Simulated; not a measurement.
# From PBEsol to G0W0: Te2Mo (layers cut from the bulk crystal), part 2 of 2

How far does one-shot GW move the PBEsol gap of Te2Mo (layers cut from the bulk crystal)?

PBEsol, then G0W0 on it, plane waves, PAW. Known limits of the many-body steps: not at the basis limit; coarse mesh for a sheet; no spin-orbit coupling.

So far. Step 3 (The PBEsol band structure): The gap is indirect, with the least direct gap 0.61 eV higher.

### 4. One-shot GW

Now the one-shot GW correction: screening in the RPA, then the self-energy of the levels asked for. This step takes PAW set soft_1 files.

This step: G0W0 on PBEsol, plane waves, PAW; PAW set soft_1.

The input, input.yaml:

```yaml
crystal:
  lattice:
    - [3.4390311384, 0.0, 0.0]
    - [-1.7195155692, 2.9782883303, 0.0]
    - [0.0, 0.0, 43.8]
  atoms:
    - { symbol: Te, position: [0.3333333333, 0.6666666667, 0.3824154895] }
    - { symbol: Mo, position: [0.6666666667, 0.3333333333, 0.4238373024] }
    - { symbol: Te, position: [0.3333333333, 0.6666666667, 0.4653428773] }
    - { symbol: Te, position: [0.6666666667, 0.3333333333, 0.5346571227] }
    - { symbol: Mo, position: [0.3333333333, 0.6666666667, 0.5761626976] }
    - { symbol: Te, position: [0.6666666667, 0.3333333333, 0.6175845105] }
  periodic: [true, true, false]
kpoints:
  mp_grid: { grid: [6, 6, 1] }
hamiltonian:
  xc: pbesol
  pseudopotentials: { kind: paw, paw: { folder: soft_1 }, xc_functional: pbe }
scf:
  occupations: { method: fixed }
  convergence: { dr2_threshold: 1.0e-10 }
gw:
  n_empty_bands: 596
  ecut_chi: 70.0
  qp_bands: [v2, c2]
  qp_kpoints: band_edges
  screening: { model: contour_deformation }
```

Started as:

```
$ dft run input.yaml --threads 2 --pin off --max-ram 73728MiB --backend cuda --events-out ev --progress --plain --runs-dir out --devices 1 --max-vram 13GiB
```

Numbers of over 12 decimals in the logs are rounded to 6 here.

Log:

```text
GPUs: using 1 of 1 available (devices: 1).
[...]
GPU FFT provider: cuFFT
GPU libraries: cuBLAS 13.8.2, cuFFT 12.4.0, cuSOLVER 12.3.4
Crystal: 6 atoms, lattice volume = 448.618 Å³
Basis set: ecut = 420 eV, 8715 PW (Γ)
Bands: 56, of which v1, the nominal top of the filled ones, is band 46 counted from 1 (45 counted from 0)
Symmetry: 12 space group operations
[...]
k-points: 7 of 36
[...]
GPU buffer pool allocated for 172800 grid points (all kernels)
[...]
SCF iter   1: F=—  HF=-37404.363949 eV  |F-HF|=—  |Δ(HF+E_count)|=         —  Δρ=2.78e-2  dr2=4.62e0  ethr=3.10e-3  ⟨swp⟩=7.0  Hψ=1720  notcnv=0  defer=50
[...]
SCF iter  14: F=-37402.979187 eV  HF=-37402.979187 eV  |F-HF|=5.75e-10  |Δ(HF+E_count)|=  2.76e-10  Δρ=6.81e-8  dr2=6.60e-11  ethr=1.00e-12  ⟨swp⟩=24.4  Hψ=2497  notcnv=0
SCF 1 converged in 14 iterations: F = -37402.979187 eV  dr2 = 6.60e-11
[...]
the band table was solved once the SCF had ended and its energy, with any forces and stress, was formed, with the checks that follow a solve (2165 applications of the Hamiltonian). They found nothing against the state; the energy, forces and stress were not computed again (output.eigenvalues in the input reference)
[...]
G₀W₀ screening: q 1/7
[... further progress lines ...]
SCF converged after 14 iterations
Free energy (F): -37402.979187 eV
[...]
Internal energy: -37402.979187 eV  (E = F + TS)
E sigma→0 (E₀):  -37402.979187 eV
Fermi energy:    -4.584374 eV
[...]
--- Band table (eV; the first three rows and the last of 7) ---
  k-point 0: bands = [... 42 lower, -5.6633, -5.6307, -5.6307, -4.5844, -1.6001 (-1.6001°), -1.6001 (-1.6001°), -1.4179 (-1.4179°), -1.4179 (-1.4179°), ... 6 higher]
  k-point 1: bands = [... 42 lower, -5.9240, -5.6842, -5.6573, -5.0452, -2.7769, -2.6587, -2.4677, -2.3251, ... 6 higher]
  k-point 2: bands = [... 42 lower, -6.0454, -5.8758, -5.4423, -5.3023, -3.4840, -3.1607, -3.0699, -2.8454, ... 6 higher]
  k-point 6: bands = [... 42 lower, -6.7024, -6.7024, -5.0389, -4.8096, -3.5500, -3.5500, -3.5193, -2.7919, ... 6 higher]
  ° read free of the cell's end (the report's vacuum.weakly_bound_levels)
--- G₀W₀: contour deformation, 7 samples at zero and on the imaginary axis and 1 off it, 36 q-points, 596 empty bands' worth ---
  eigenvalues of the whole cell's RPA ε∞ on this k-mesh (on a slab, of 1 + 4πα/V) = 1.2817, 7.0039, 7.0039; static W/v taken at q = 0 is 0.289884
  bands read: the sum over 642 bands ends inside a degenerate multiplet in 1 slot, whose members it reads at an even weight; the widest, k=6: bands 642 to 643 (counted from 1) at 1/2 each
  gw.qp_kpoints: band_edges: 7 of 7 stored k-points solved, in 1 pass; an edge of the gap read off the rows below is read off those points alone
    ik  band        ε_KS         Σx   Σc(E_QP)       V_xc       Z   E_QP_lin       E_QP  E_QP is
     0    45     -5.6307   -19.9497     0.9747   -19.2488  0.7178    -5.3588    -5.3570  root
     0    46     -4.5844   -18.0247     0.4551   -17.7180  0.7339    -4.4364    -4.4360  root
     0    47     -1.6001   -12.6961    -3.8720   -17.0485  0.7186    -1.1115    -1.1199  root
     0    48     -1.6001   -12.6961    -3.8720   -17.0485  0.7186    -1.1115    -1.1199  root
     1    45     -5.6573   -17.6794     1.1204   -16.6144  0.7153    -5.6020    -5.6019  root
     1    46     -5.0452   -17.5014     0.7976   -16.7702  0.7368    -4.9789    -4.9787  root
     1    47     -2.7769   -12.7942    -3.7532   -17.0344  0.7183    -2.2793    -2.2899  root
     1    48     -2.6587   -12.8326    -3.7954   -17.1378  0.7163    -2.1379    -2.1489  root
     2    45     -5.4423   -18.0070     1.1531   -16.9165  0.7229    -5.3798    -5.3797  root
     2    46     -5.3023   -18.2888     1.0182   -17.3817  0.7226    -5.1915    -5.1912  root
     2    47     -3.4840   -13.9815    -3.7900   -18.3464  0.7147    -2.8971    -2.9091  root
     2    48     -3.1607   -13.7395    -3.9436   -18.2546  0.7103    -2.5750    -2.5892  root
     3    45     -5.1416   -16.5674     1.0584   -15.4391  0.7425    -5.2116    -5.2114  root
     3    46     -4.8564   -16.8676     0.9115   -15.9421  0.7448    -4.8704    -4.8704  root
     3    47     -3.2510   -16.2791    -4.0120   -21.0071  0.6944    -2.5116    -2.5350  root
     3    48     -3.2045   -16.0397    -4.0455   -20.7882  0.6952    -2.4783    -2.5015  root
     4    45     -5.4817   -18.8634     1.0840   -17.9549  0.7064    -5.3070    -5.3061  root
     4    46     -5.3300   -19.0377     0.9883   -18.2482  0.7106    -5.1324    -5.1312  root
     4    47     -3.8299   -13.2914    -3.2847   -17.0695  0.7294    -3.3295    -3.3365  root
     4    48     -3.3542   -13.2666    -3.5798   -17.3854  0.7225    -2.8050    -2.8151  root
     5    45     -5.2685   -17.5814     0.7574   -16.9542  0.7143    -5.1388    -5.1383  root
     5    46     -5.0821   -17.9171     0.6666   -17.4176  0.7167    -4.9157    -4.9150  root
     5    47     -3.5448   -14.3484    -3.6349   -18.5588  0.7153    -2.9578    -2.9692  root
     5    48     -3.1345   -14.7911    -3.9588   -19.3613  0.7020    -2.5070    -2.5232  root
     6    45     -5.0389   -17.7370     0.4808   -17.4480  0.7106    -4.8480    -4.8471  root
     6    46     -4.8096   -18.2285     0.3238   -18.1615  0.7106    -4.5541    -4.5528  root
     6    47     -3.5500   -15.3228    -3.8789   -19.8561  0.7042    -2.8794    -2.8956  root
     6    48     -3.5500   -15.3228    -3.8789   -19.8561  0.7042    -2.8794    -2.8956  root
```

Run time: 47 s. Hardware: 1 × NVIDIA H100 80GB HBM3 (shared by 6 runs) with 2 threads of AMD EPYC 7R13 (Zen 3), shared host; peak memory 2.4 GiB.

This step gave:

```
bands summed                                 : 642
plane waves in the screening matrix          : 629
q-points in the mesh                         : 36
G0W0 gap on the mesh                         : 1.100 eV
k of the valence top                         : 0, 0, 0
k of the conduction bottom                   : 0.1667, 0.1667, 0
starting gap on the mesh                     : 0.7545 eV
Z at the valence top                         : 0.7339
Z at the conduction bottom                   : 0.7294
least direct G0W0 gap on the computed points : 1.657 eV
```

The gap on the mesh goes from 0.75 eV to 1.10 eV, a correction of +0.35 eV. Between the two edge states, bare exchange in place of the xc potential would open the gap by 4.08 eV, and correlation takes back 3.74 eV. The start differs from the 0.65 eV found before because this mesh misses an edge.

Limits: finite bands, cutoff and mesh; coarse mesh for a sheet; no spin-orbit coupling. v1 is the top filled band, c1 the lowest empty one. The levels before and after the correction (eV, zero at the valence-band top of each column):

|  | conduction bottom | valence top |
| --- | --- | --- |
| Kohn-Sham | 0.75 | 0.00 |
| G0W0 | 1.10 | 0.00 |

|  | level | occupation | energy (eV) |
| --- | --- | --- | --- |
| Kohn-Sham | Γ v2 | 2 | -1.046 |
| Kohn-Sham | Γ v1 | 2 | 0.000 |
| Kohn-Sham | Γ c1-c2 | 0 | 2.984 |
| Kohn-Sham | (0.167 0.167 0) v2 | 2 | -0.897 |
| Kohn-Sham | (0.167 0.167 0) v1 | 2 | -0.746 |
| Kohn-Sham | (0.167 0.167 0) c1 | 0 | 0.754 |
| Kohn-Sham | (0.167 0.167 0) c2 | 0 | 1.230 |
| G0W0 | Γ v2 | 2 | -0.921 |
| G0W0 | Γ v1 | 2 | 0.000 |
| G0W0 | Γ c1-c2 | 0 | 3.316 |
| G0W0 | (0.167 0.167 0) v2 | 2 | -0.870 |
| G0W0 | (0.167 0.167 0) v1 | 2 | -0.695 |
| G0W0 | (0.167 0.167 0) c1 | 0 | 1.100 |
| G0W0 | (0.167 0.167 0) c2 | 0 | 1.621 |

How the two edges are built up, in eV (the quasiparticle level is the starting level plus Σx plus Σc less Vxc):

| run | edge | start | Σx | Σc | Vxc | Z | QP |
| --- | --- | --- | --- | --- | --- | --- | --- |
| G0W0 | valence top | -4.58 | -18.02 | 0.46 | -17.72 | 0.73 | -4.44 |
| G0W0 | conduction bottom | -3.83 | -13.29 | -3.28 | -17.07 | 0.73 | -3.34 |

The mesh misses an edge: the PBEsol gap is 0.75 eV on it and 0.65 eV over path and its own mesh together. Taking the shift of +0.35 eV as rigid gives 0.99 eV for the zone.

### 5. Spin-orbit coupling

Spin-orbit coupling can split or shift the edges; a non-collinear run measures by how much.

This step: DFT, PBEsol with spin-orbit coupling, plane waves, PAW; PAW set soft_1.

input.yaml, as its differences from that of step 4:

```diff
@@ -15,13 +15,21 @@
   mp_grid: { grid: [6, 6, 1] }
+  band_path:
+    path:
+      - [0.0, 0.0, 0.0]
+      - [0.5, 0.0, 0.0]
+      - [0.3333333333, 0.3333333333, 0.0]
+      - [0.2, 0.2, 0.0]
+    npoints: 1
 hamiltonian:
   xc: pbesol
-  pseudopotentials: { kind: paw, paw: { folder: soft_1 }, xc_functional: pbe }
+  pseudopotentials: { kind: paw_fr, paw: { folder: soft_1 }, xc_functional: pbe }
 scf:
-  occupations: { method: fixed }
-  convergence: { dr2_threshold: 1.0e-10 }
-gw:
-  n_empty_bands: 596
-  ecut_chi: 70.0
-  qp_bands: [v2, c2]
-  qp_kpoints: band_edges
-  screening: { model: contour_deformation }
+  occupations: { method: fermi_dirac, width: 0.02 }
+  n_extra_bands: 12
+magnetization:
+  noncollinear: true
+  spin_orbit: true
+output:
+  eigenvalues: true
+  forces: true
+  stress: true
```

Log:

```text
[...]
GPUs: using 1 of 1 available (devices: 1).
[...]
non-collinear run that drives no moment, with spin-orbit: no starting moment large enough to seed its density (crystal.atoms[].spin), no starting occupations that ask for one, no magnetisation constraint and no magnetic field, so the semilocal B_xc is pinned to zero
[...]
GPU FFT provider: cuFFT
GPU libraries: cuBLAS 13.8.2, cuFFT 12.4.0, cuSOLVER 12.3.4
Crystal: 6 atoms, lattice volume = 448.618 Å³
Basis set: ecut = 420 eV, 8715 PW (Γ), exchange–correlation on 48×48×600 points (8 copies of the dense FFT grid, shifted against one another)
Bands: 104, of which v1, the nominal top of the filled ones, is band 92 counted from 1 (91 counted from 0)
Symmetry: 12 space group operations + 12 with time reversal
[...]
k-points: 7 of 36
Projection manifold: j_resolved (fully-relativistic pseudo-atomic orbitals)
[...]
GPU buffer pool allocated for 172800 grid points (all kernels)
[...]
SCF iter   1: F=—  HF=-37417.261780 eV  |F-HF|=—  |Δ(HF+E_count)|=         —  Δρ=2.80e-2  dr2=4.67e0  dr2_m=0.00e0 (ungated)  ethr=3.10e-3  |M|=0.00e0 ∫|m|=0.00e0 μB  |m|>n=0.0e0 m-floor=0.0e0 τ_xc=0.0e0  β_m=0.30  ⟨swp⟩=11.9  Hψ=2497  notcnv=0
[...]
spin=Noncollinear: Resta preconditioning applied to the charge; magnetization (m_x, m_y, m_z) channels mix plain (no charge-response kernel on spin).
[...]
site 1: m = (+0.0000, +0.0000, +0.0000) μB, |m| = 0.0000 μB  (R = 1.11 Å)
  site 2: m = (+0.0000, +0.0000, +0.0000) μB, |m| = 0.0000 μB  (R = 1.11 Å)
  site 3: m = (+0.0000, +0.0000, +0.0000) μB, |m| = 0.0000 μB  (R = 1.11 Å)
  site 4: m = (+0.0000, +0.0000, +0.0000) μB, |m| = 0.0000 μB  (R = 1.11 Å)
  site 5: m = (+0.0000, +0.0000, +0.0000) μB, |m| = 0.0000 μB  (R = 1.11 Å)
Free energy (F): -37415.863011 eV
[...]
Internal energy: -37415.863011 eV  (E = F + TS)
E sigma→0 (E₀):  -37415.863011 eV
Fermi energy:    -4.206939 eV
[...]
--- Forces (eV/Å), atoms counted from 1 ---
  atom   1  Te    -0.00000000     0.00000000    -0.12983346
  atom   2  Mo    -0.00000000    -0.00000000    -0.08566947
  atom   3  Te     0.00000000     0.00000000    -0.02797079
  atom   4  Te    -0.00000000    -0.00000000     0.02797079
  atom   5  Mo     0.00000000     0.00000000     0.08566947
  atom   6  Te     0.00000000    -0.00000000     0.12983346
  max |Σ_I F_I| component: 3.01e-17 eV/Å
--- 2D stress c σ (N/m, compression-positive) ---
        4.593790       0.000000       0.000000
        0.000000       4.593790       0.000000
        0.000000       0.000000       0.000000
  P = ½ c Tr σ = 4.5938 N/m
--- Band table (eV; the first three rows and the last of 7) ---
  k-point 0: bands = [... 88 lower, -5.5009, -5.5009, -4.5704, -4.5704, -1.9329 (-1.9329°), -1.9329 (-1.9329°), -1.7687 (-1.7687°), -1.7687 (-1.7687°), ... 8 higher]
  k-point 1: bands = [... 88 lower, -5.5482, -5.5482, -5.0182, -5.0182, -2.7995, -2.7995, -2.6898, -2.6898, ... 8 higher]
  k-point 2: bands = [... 88 lower, -5.3938, -5.3938, -5.2659, -5.2659, -3.4617, -3.4617, -3.1606, -3.1606, ... 8 higher]
  k-point 6: bands = [... 88 lower, -5.0575, -5.0575, -4.7497, -4.7497, -3.5595, -3.5595, -3.5576, -3.5576, ... 8 higher]
  ° read free of the cell's end (the report's vacuum.weakly_bound_levels)
[key lines of the parts left out:]
SCF converged after 12 iterations
Magnetization: |M| = 0.0000 μB,  M = (+0.0000, +0.0000, +0.0000) μB
```

Run time: 7.8 s. Hardware: 1 × NVIDIA H100 80GB HBM3 (shared by 6 runs) with 2 threads; peak memory 1.2 GiB.

This step gave:

```yaml
gap: 0.6569 eV
valence_top_at: Γ
conduction_bottom_at: k = (0.200, 0.200, 0.000)
least_direct_gap: 1.190 eV
cell_height: 43.8 Å
thickness_between_outer_atoms: 10.30 Å
ionisation_potential_top_face: 4.570 eV
electron_affinity_top_face: 3.913 eV
```

The gap stands +0.01 eV against PBEsol.

With spin-orbit coupling the PBEsol gap goes from 0.648 eV to 0.657 eV, a change of +0.009 eV, read at the same corners and edge points and on the mesh. Added to the G0W0 gap, 0.993 eV (1.100 eV on the mesh, less 0.106 eV for edges off it), it gives 1.002 eV.

### 6. Summary of results

```yaml
pbesol_gap: 0.65 eV, indirect
g0w0_gap_on_the_mesh: 1.10 eV, from k = Γ to k = (0.167, 0.167, 0.000)
g0w0_gap_over_the_zone_rigid_shift: 0.99 eV
with_the_spin_orbit_change: 1.00 eV
gw_settings: 6×6×1 mesh, 596 empty bands, screening to 70 eV, PAW set soft_1 files
known_limits: not at the basis limit; coarse mesh for a sheet
```

**Reading.** The correction moves the gap on the mesh from 0.75 eV to 1.10 eV (+0.35 eV): the valence edge shifts by +0.15 eV and the conduction edge by +0.49 eV on the run's own scale; in a sheet such absolute shifts are far from their band limit. Z is 0.73 and 0.73 at the edges, as usual for well-defined quasiparticles. The GW step took 47 s, about 5.8 times the 8.2 s of the PBEsol step. The run is at finite bands, cutoff and mesh; with a second rung (284 bands and 38 eV gave 1.03 eV, 642 bands and 70 eV 1.10 eV), a line in one over the bands estimates the limit at 1.16 eV on this mesh. The mesh in the plane is coarse for a sheet; gap and any exciton binding can still move on denser ones.

[Paths, hosts, dates, memory and timing lines, banners, echoed tables and standing remarks are left out of the program output.]

[Logs are printed without paths, hosts, clocks, repeated set-up lines and the standing remarks that a program may print on its own settings, such as how far it seeks lower states.]

[Runs of the session that timed out or met a known fault of the program may be left out.]

[Cells called generated may have been cut or substituted from an entry of the Crystallography Open Database or the Materials Project.]

[Hosts, paths, dates, database ids (printed as entryN), source tags and the programs' standing remarks are cut or masked in the printed files.]
